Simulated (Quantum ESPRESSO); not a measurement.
# Cu3AsS4 (P-43m): the Cu K absorption edge

Aim: the near-edge shape at the Cu K edge of Cu3AsS4 (P-43m), and what the core hole does to it.

Program: Quantum ESPRESSO 7.5. Level of theory: X-ray absorption near-edge structure, plane-wave PAW PBEsol, one-electron final states by a Lanczos continued fraction. Results are calculated unless marked as measured.

Report form: the programs' logs are mostly left out.

## 1. Set-up

It takes space group P-43m (No. 215, cubic). The conventional cell has a = 5.259 Å, b = 5.259 Å, c = 5.259 Å, α = 90.00°, β = 90.00°, γ = 90.00°. Nearest to As lie 4 S at 2.30 Å. Nearest to Cu lie 4 S at 2.27 Å. S has 3 Cu at 2.27 Å and 1 As at 2.30 Å nearest. Farther neighbours and most contacts between anions are not listed.

## 2. The field without a hole

A plain self-consistent run shows whether there is a gap, which decides the set-up of the core-hole run.

The PAW data sets are made with ld1.x, with reconstruction data.

scf.in

```
&control
   calculation='scf', prefix='x', pseudo_dir='../pp', outdir='tmp', tprnfor=.true.
/
&system
   ibrav=0, nat=8, ntyp=4, nbnd=38
   ecutwfc=60, ecutrho=340
   occupations='smearing', smearing='mv', degauss=0.015
/
&electrons
   conv_thr=8.0e-08, electron_maxstep=120
   mixing_beta=0.5
/
ATOMIC_SPECIES
As 1.0 As.pbesol-n-kjpaw.UPF
Cu3 1.0 Cu.pbesol-dn-kjpaw.UPF
Cu 1.0 Cu.pbesol-dn-kjpaw.UPF
S 1.0 S.pbesol-nl-kjpaw.UPF
CELL_PARAMETERS angstrom
  5.25920823 0.00000000 0.00000000
  0.00000000 5.25920823 0.00000000
  0.00000000 0.00000000 5.25920823
ATOMIC_POSITIONS crystal
As   0.00000000 0.00000000 0.00000000
Cu3  0.50000000 0.00000000 0.50000000
Cu   0.50000000 0.50000000 0.00000000
Cu   0.00000000 0.50000000 0.50000000
S    0.25267768 0.25267768 0.25267768
S    0.74732232 0.25267768 0.74732232
S    0.74732232 0.74732232 0.25267768
S    0.25267768 0.74732232 0.74732232
K_POINTS automatic
5 5 5 0 0 0
```

Started as:

```console
$ OMP_NUM_THREADS=1 mpirun --oversubscribe --bind-to none -np 4 pw.x -nk 4 -in scf.in > scf.out
```

Wall time 45 s (4 MPI ranks of Arm Neoverse V1, shared host); peak memory 0.24 GiB.

Absorbing atoms carry a label of their own (element plus a letter or digit), as the spectrum program needs them as separate species.

The mesh shows no gap, so the system is treated as a metal and the core electron is put at the Fermi level (neutral cell).

## 3. Spectrum without a core hole, Cu atom 2

Without a hole the spectrum is the empty density of states of the right symmetry on the absorber, weighted by matrix elements. It needs only the small cell and serves as the baseline.

The absorber has 4 S at 2.27 Å (tetrahedral, site symmetry -42m).

xspectra.in

```
&input_xspectra
   calculation='xanes_dipole', edge='K'
   prefix='x', outdir='tmp', xiabs=2, xe0=7.3265
   xonly_plot=.false., x_save_file='xanes.sav'
   xniter=3000, xcheck_conv=20, xerror=0.005
   xcoordcrys=.false., xepsilon(1)=1, xepsilon(2)=0, xepsilon(3)=0
/
&plot
   xnepoint=413, xemin=-10, xemax=45, terminator=.true., cut_occ_states=.true.
   xgamma=0.4
/
&pseudos
   filecore='../Cu.wfc'
/
&cut_occ
   cut_desmooth=0.1, cut_stepl=0.05, cut_stepu=0.05, cut_ierror=1e-5
/
5 5 5 0 0 0
```

Started as:

```console
$ OMP_NUM_THREADS=1 mpirun --oversubscribe --bind-to none -np 4 xspectra.x -nk 4 -in xspectra.in > xspectra.out
```

The job ended after 3.7 min (4 MPI ranks; peak memory 0.18 GiB; 15 min of CPU time).

The core hole lives too briefly for so narrow a line (tabulated full width 1.6 eV). The run keeps xgamma small, and the tables are broadened afterwards: Lorentzian half width 0.78 eV up to 4 eV, rising linearly to 1.75 eV at 25 eV (not a setting of the program: the run's 0.4 eV curve was folded afterwards with a further Lorentzian).

The Cu K spectrum, Cu atom 2, no core hole (energy from the energy zero of the input (xe0, at the border of filled and empty states); intensity scaled to a mean of 1 over the first 20 eV; folded afterwards to Lorentzian half width 0.78 eV up to 4 eV, rising linearly to 1.75 eV at 25 eV; the points at xe0, where the cut of filled states can leave a spike, are interpolated):

```
E (eV)  intensity
  -2.0       0.07
  -1.0       0.09
   0.0       0.13
   1.0       0.18
   2.0       0.27
   3.0       0.34
   4.0       0.51
   5.0       0.82
   6.0       0.96
   7.0       1.14
   8.0       1.21
   9.0       1.15
  10.0       1.08
  11.0       1.15
  12.0       1.16
  13.0       1.21
  14.0       1.25
  15.0       1.31
  16.0       1.34
  17.0       1.34
  18.0       1.38
  19.0       1.44
  20.0       1.47
  21.0       1.48
  22.0       1.47
  23.0       1.41
  24.0       1.38
  25.0       1.38
  26.0       1.37
  27.0       1.38
  28.0       1.42
  29.0       1.48
  30.0       1.57
  31.0       1.68
  32.0       1.72
```

Main maxima below 30 eV (height): 7.9 eV (1.21) and 21.4 eV (1.48). A K edge sees empty p states on the absorber.

## 4. Supercell without a hole, the energy reference

The photon energy needs a difference of total energies, so the cell and mesh of the coming hole run are first run without a hole.

scf.in

```
&control
   calculation='scf', prefix='x', pseudo_dir='../pp', outdir='tmp', tprnfor=.true.
/
&system
   ibrav=0, nat=16, ntyp=3, nbnd=76
   ecutwfc=60, ecutrho=340
   occupations='smearing', smearing='mv', degauss=0.015
/
&electrons
   conv_thr=1.6e-07, electron_maxstep=120
   mixing_beta=0.5
/
ATOMIC_SPECIES
As 1.0 As.pbesol-n-kjpaw.UPF
Cu 1.0 Cu.pbesol-dn-kjpaw.UPF
S 1.0 S.pbesol-nl-kjpaw.UPF
CELL_PARAMETERS angstrom
  5.25920823 0.00000000 5.25920823
  0.00000000 5.25920823 5.25920823
  -5.25920823 0.00000000 5.25920823
ATOMIC_POSITIONS crystal
As   0.00000000 0.00000000 0.00000000
As   0.50000000 0.00000000 0.50000000
Cu   0.50000000 0.00000000 0.00000000
Cu   0.00000000 0.00000000 0.50000000
Cu   0.00000000 0.50000000 0.50000000
Cu   0.50000000 0.50000000 0.00000000
Cu   0.00000000 0.50000000 0.00000000
Cu   0.50000000 0.50000000 0.50000000
S    0.12633884 0.25267768 0.87366116
S    0.62633884 0.25267768 0.37366116
S    0.62098348 0.25267768 0.87366116
S    0.12098348 0.25267768 0.37366116
S    0.12633884 0.74732232 0.37901652
S    0.62633884 0.74732232 0.87901652
S    0.12633884 0.74732232 0.87366116
S    0.62633884 0.74732232 0.37366116
K_POINTS automatic
5 5 5 0 0 0
```

Started as:

```console
$ OMP_NUM_THREADS=1 mpirun --oversubscribe --bind-to none -np 4 pw.x -nk 4 -in scf.in > scf.out
```

Run time: 2.4 min. Hardware: 4 MPI ranks; peak memory 0.48 GiB; 9.5 min of CPU time.

Reference energy: -479718.968 eV with the cores included.

## 5. The atom with a core hole

The frozen core must hold the hole, so the absorber gets a data set of its own.

Cu.pbesol-dn-kjpaw-1sch.ld1.in

```
&input
   title='Cu', zed=29., rel=1, iswitch=3, dft='PBESOL',
   config='1s1 2s2 2p6 3s2 3p6 4s2 4p0 3d10'
/
&inputp
   file_pseudopw='Cu.pbesol-dn-kjpaw-1sch.UPF', author='',
   lpaw=.true.,
   pseudotype=3,
   lloc=-1,
   rcloc=1.9,
   which_augfun='PSQ',
   rmatch_augfun_nc=.true.,
   nlcc=.true.,
   new_core_ps=.true.,
   rcore=1.0,
   tm=.true.,
   zval=12,
   lgipaw_reconstruction=.true., use_paw_as_gipaw=.true.
/
6
4S  1  0  2.00  0.00  1.17  2.10  0.0
4S  1  0  0.00  6.10  1.17  2.10  0.0
4P  2  1  0.00  0.00  1.17  2.10  0.0
4P  2  1  0.00  6.30  1.17  2.10  0.0
3D  3  2  10.00  0.00  1.17  1.80  0.0
3D  3  2  0.00  -0.20  1.17  1.80  0.0
```

Started as:

```console
$ ld1.x < Cu.pbesol-dn-kjpaw-1sch.ld1.in > Cu.pbesol-dn-kjpaw-1sch.ld1.out
```

Wall time 0.73 s (1 MPI rank); peak memory 0.16 GiB.

Removing the core electron and adding it to the valence shell costs the free atom 9002.7 eV.

## 6. Supercell with XCH, Cu atom 2

The holes are 7.4 Å apart. The excited electron is kept in the cell, where it fills the lowest empty states and screens the hole.

scf.in: that of step 4 with these lines changed.

```diff
@@ -4,3 +4,3 @@
 &system
-   ibrav=0, nat=16, ntyp=3, nbnd=76
+   ibrav=0, nat=16, ntyp=4, nbnd=78
    ecutwfc=60, ecutrho=340
@@ -14,2 +14,3 @@
 As 1.0 As.pbesol-n-kjpaw.UPF
+Cu0 1.0 Cu.pbesol-dn-kjpaw-1sch.UPF
 Cu 1.0 Cu.pbesol-dn-kjpaw.UPF
@@ -23,3 +24,3 @@
 As   0.50000000 0.00000000 0.50000000
-Cu   0.50000000 0.00000000 0.00000000
+Cu0  0.50000000 0.00000000 0.00000000
 Cu   0.00000000 0.00000000 0.50000000
```

Started as:

```console
$ OMP_NUM_THREADS=1 mpirun --oversubscribe --bind-to none -np 4 pw.x -nk 4 -in scf.in > scf.out
```

Wall time 4.2 min (4 MPI ranks); peak memory 0.52 GiB.

Energy with the hole: -470713.555 eV, cores included.

## 7. Spectrum with XCH, Cu atom 2

The Lanczos recursion gives the spectrum without computing empty bands; each polarisation needs a run of its own on the full k mesh. xe0 is set between filled and empty states, and states below it are cut, here at the Fermi level, which holds the excited electron. The file of filecore holds the core orbital, taken from the hole-free data set.

xspectra.in: that of step 3 with these lines changed.

```diff
@@ -2,3 +2,3 @@
    calculation='xanes_dipole', edge='K'
-   prefix='x', outdir='tmp', xiabs=2, xe0=7.3265
+   prefix='x', outdir='tmp', xiabs=2, xe0=7.6063
    xonly_plot=.false., x_save_file='xanes.sav'
```

xspectra_1.in, as its differences from xspectra.in of step 7:

```diff
@@ -5,3 +5,3 @@
    xniter=3000, xcheck_conv=20, xerror=0.005
-   xcoordcrys=.false., xepsilon(1)=1, xepsilon(2)=0, xepsilon(3)=0
+   xcoordcrys=.false., xepsilon(1)=0, xepsilon(2)=1, xepsilon(3)=0
 /
```

Started as:

```console
$ OMP_NUM_THREADS=1 mpirun --oversubscribe --bind-to none -np 4 xspectra.x -nk 4 -in xspectra.in > xspectra.out
```

The job ended after 13 min (4 MPI ranks; peak memory 0.31 GiB).

The Cu K spectrum, Cu atom 2, excited-electron core hole (neutral cell) (energy from the energy zero of the input (xe0, at the border of filled and empty states); intensity scaled to a mean of 1 over the first 20 eV; folded afterwards to Lorentzian half width 0.78 eV up to 4 eV, rising linearly to 1.75 eV at 25 eV; the points at xe0, where the cut of filled states can leave a spike, are interpolated):

```
E (eV)  intensity
 -2.00       0.08
 -1.25       0.09
 -0.50       0.12
  0.25       0.17
  1.00       0.24
  1.75       0.33
  2.50       0.41
  3.25       0.55
  4.00       0.82
  4.75       1.05
  5.50       1.13
  6.25       1.19
  7.00       1.23
  7.75       1.14
  8.50       1.08
  9.25       1.03
 10.00       1.05
 10.75       1.09
 11.50       1.10
 12.25       1.13
 13.00       1.15
 13.75       1.18
 14.50       1.21
 15.25       1.21
 16.00       1.21
 16.75       1.21
 17.50       1.24
 18.25       1.27
 19.00       1.29
 19.75       1.28
 20.50       1.27
 21.25       1.25
 22.00       1.21
 22.75       1.18
 23.50       1.17
 24.25       1.17
 25.00       1.17
 25.75       1.16
 26.50       1.17
 27.25       1.21
 28.00       1.25
 28.75       1.30
 29.50       1.35
 30.25       1.41
 31.00       1.43
 31.75       1.40
```

Main maxima below 30 eV (height): 6.8 eV (1.24) and 19.0 eV (1.29). 

The total-energy difference is 9005.41 eV. One term is added: -29.93 eV, since the hole is spin-paired here and a spin-polarised one costs that much less in the free atom (computed apart). The photon energy is then 8975.48 eV. The tabulated edge of the element is 8979 eV. The functional leaves an error in such absolute values: in the free atom PBEsol prices this hole 8.5 eV below PBE (computed apart), and PBE is itself good to a few eV.

## 8. Quadrupole spectrum with XCH, Cu atom 2

Pre-edge features of transition metals can come from s→d transitions, which the dipole operator misses, so the quadrupole term is computed on the same field.

Changed against the first core-hole run: operator from dipole to quadrupole.

xspectra.in

```
&input_xspectra
   calculation='xanes_quadrupole', edge='K'
   prefix='x', outdir='tmp', xiabs=2, xe0=7.6063
   xonly_plot=.false., x_save_file='xanes.sav'
   xniter=3000, xcheck_conv=20, xerror=0.005
   xcoordcrys=.false., xepsilon(1)=1, xepsilon(2)=0, xepsilon(3)=0
   xkvec(1)=0, xkvec(2)=1, xkvec(3)=0
/
&plot
   xnepoint=226, xemin=-8, xemax=22, terminator=.true., cut_occ_states=.true.
   xgamma=0.4
/
&pseudos
   filecore='../Cu.wfc'
/
&cut_occ
   cut_desmooth=0.1, cut_stepl=0.05, cut_stepu=0.05, cut_ierror=1e-5
/
5 5 5 0 0 0
```

Wall time 9.6 min (4 MPI ranks); peak memory 0.31 GiB.

Dipole and quadrupole parts on one scale (eps x, k y):

```
E (eV)  dipole  quadrupole × 20
  -3.0    0.06             0.00
  -2.0    0.08             0.00
  -1.0    0.10             0.00
   0.0    0.16             0.01
   1.0    0.24             0.01
   2.0    0.36             0.02
   3.0    0.48             0.01
   4.0    0.82             0.02
   5.0    1.09             0.03
   6.0    1.17             0.02
   7.0    1.23             0.02
   8.0    1.12             0.02
   9.0    1.04             0.02
  10.0    1.05             0.02
  11.0    1.09             0.02
  12.0    1.12             0.02
  13.0    1.15             0.02
  14.0    1.19             0.03
  15.0    1.21             0.02
  16.0    1.21             0.02
  17.0    1.22             0.02
  18.0    1.27             0.02
  19.0    1.29             0.02
  20.0    1.27             0.02
  21.0    1.25             0.03
  22.0    1.21             0.02
```

## 9. Spectrum with XCH, other settings, Cu atom 2

A test of how far the spectrum depends on this setting.

Changed against the first core-hole run: k mesh from sound to coarse.

xspectra.in

```
&input_xspectra
   calculation='xanes_dipole', edge='K'
   prefix='x', outdir='tmp', xiabs=2, xe0=7.6063
   xonly_plot=.false., x_save_file='xanes.sav'
   xniter=3000, xcheck_conv=20, xerror=0.005
   xcoordcrys=.false., xepsilon(1)=1, xepsilon(2)=0, xepsilon(3)=0
/
&plot
   xnepoint=413, xemin=-10, xemax=45, terminator=.true., cut_occ_states=.true.
   xgamma=0.4
/
&pseudos
   filecore='../Cu.wfc'
/
&cut_occ
   cut_desmooth=0.1, cut_stepl=0.05, cut_stepu=0.05, cut_ierror=1e-5
/
2 2 2 0 0 0
```

Run time: 58 s. Hardware: 4 MPI ranks; peak memory 0.31 GiB; 3.9 min of CPU time.

These settings depart from the first run's and aren't meant as converged.

Against the first run the r.m.s. difference is 12 %. The highest intensity below 24 eV goes from 19.0 eV (1.29) to 20.0 eV (1.55).

```
E (eV)  first run  this run
  -2.0       0.08      0.08
  -0.5       0.12      0.12
   1.0       0.24      0.23
   2.5       0.41      0.39
   4.0       0.82      0.79
   5.5       1.13      1.15
   7.0       1.23      1.38
   8.5       1.08      0.97
  10.0       1.05      0.89
  11.5       1.10      1.23
  13.0       1.15      1.29
  14.5       1.21      1.28
  16.0       1.21      1.04
  17.5       1.24      1.04
  19.0       1.29      1.40
  20.5       1.27      1.52
  22.0       1.21      1.27
  23.5       1.17      1.08
  25.0       1.17      0.98
  26.5       1.17      1.11
  28.0       1.25      1.38
  29.5       1.35      1.57
  31.0       1.43      1.49
```

## 10. Spectrum with XCH, other settings, Cu atom 2

Changed against the first core-hole run: reconstruction radius r_paw to 5 bohr.

xspectra.in: that of step 9 with these lines changed.

```diff
@@ -12,3 +12,3 @@
 &pseudos
-   filecore='../Cu.wfc'
+   filecore='../Cu.wfc', r_paw(1)=5
 /
```

Run time: 45 s. Hardware: 4 MPI ranks; peak memory 0.31 GiB; 3 min of CPU time.

A radius that reaches the neighbours lies outside the range of the PAW reconstruction, so the change is an artefact.

This run also has another mesh (2×2×2 against 5×5×5), so part of the 78 % r.m.s. difference comes from the mesh. Another feature, at 5.1 eV (2.77), becomes the highest below 24 eV; the one at 19.0 eV (1.29) is now at 20.0 eV (0.48).

```
E (eV)  first run  this run
  -2.0       0.08      0.16
  -0.5       0.12      0.36
   1.0       0.24      0.89
   2.5       0.41      1.34
   4.0       0.82      2.35
   5.5       1.13      2.64
   7.0       1.23      1.78
   8.5       1.08      0.93
  10.0       1.05      0.60
  11.5       1.10      0.52
  13.0       1.15      0.49
  14.5       1.21      0.43
  16.0       1.21      0.35
  17.5       1.24      0.40
  19.0       1.29      0.46
  20.5       1.27      0.48
  22.0       1.21      0.39
  23.5       1.17      0.34
  25.0       1.17      0.32
  26.5       1.17      0.30
  28.0       1.25      0.30
  29.5       1.35      0.29
  31.0       1.43      0.24
```

## 11. Supercell without a hole, the energy reference

The mesh changes for the next run, so it gets a reference energy of its own.

scf.in: that of step 6 with these lines changed.

```diff
@@ -4,3 +4,3 @@
 &system
-   ibrav=0, nat=16, ntyp=4, nbnd=78
+   ibrav=0, nat=16, ntyp=3, nbnd=76
    ecutwfc=60, ecutrho=340
@@ -14,3 +14,2 @@
 As 1.0 As.pbesol-n-kjpaw.UPF
-Cu0 1.0 Cu.pbesol-dn-kjpaw-1sch.UPF
 Cu 1.0 Cu.pbesol-dn-kjpaw.UPF
@@ -24,3 +23,3 @@
 As   0.50000000 0.00000000 0.50000000
-Cu0  0.50000000 0.00000000 0.00000000
+Cu   0.50000000 0.00000000 0.00000000
 Cu   0.00000000 0.00000000 0.50000000
@@ -39,2 +38,2 @@
 K_POINTS automatic
-5 5 5 0 0 0
+1 1 1 0 0 0
```

Started as:

```console
$ OMP_NUM_THREADS=1 mpirun --oversubscribe --bind-to none -np 4 pw.x -in scf.in > scf.out
```

The job ended after 28 s (4 MPI ranks; peak memory 0.28 GiB; 1.9 min of CPU time).

The run finished; it serves as a test, and its numbers are not taken as the result.

(Continued in part 2 of 2.)

[Logs are printed without paths, hosts, clocks, repeated set-up lines and the standing remarks that a program may print on its own settings, such as how far it seeks lower states.]

[Hosts, paths, dates, database ids (printed as entryN), source tags and the programs' standing remarks are cut or masked in the printed files.]

[Lists of maxima count a maximum above −3 eV only where it reaches 4 % of the highest in the window and stands out from its surroundings by 2 % of it (1.5 % where it reaches 55 %); shoulders and weaker maxima are passed over, and of the rest the first, up to two pre-edge ones and the few strongest are named.]
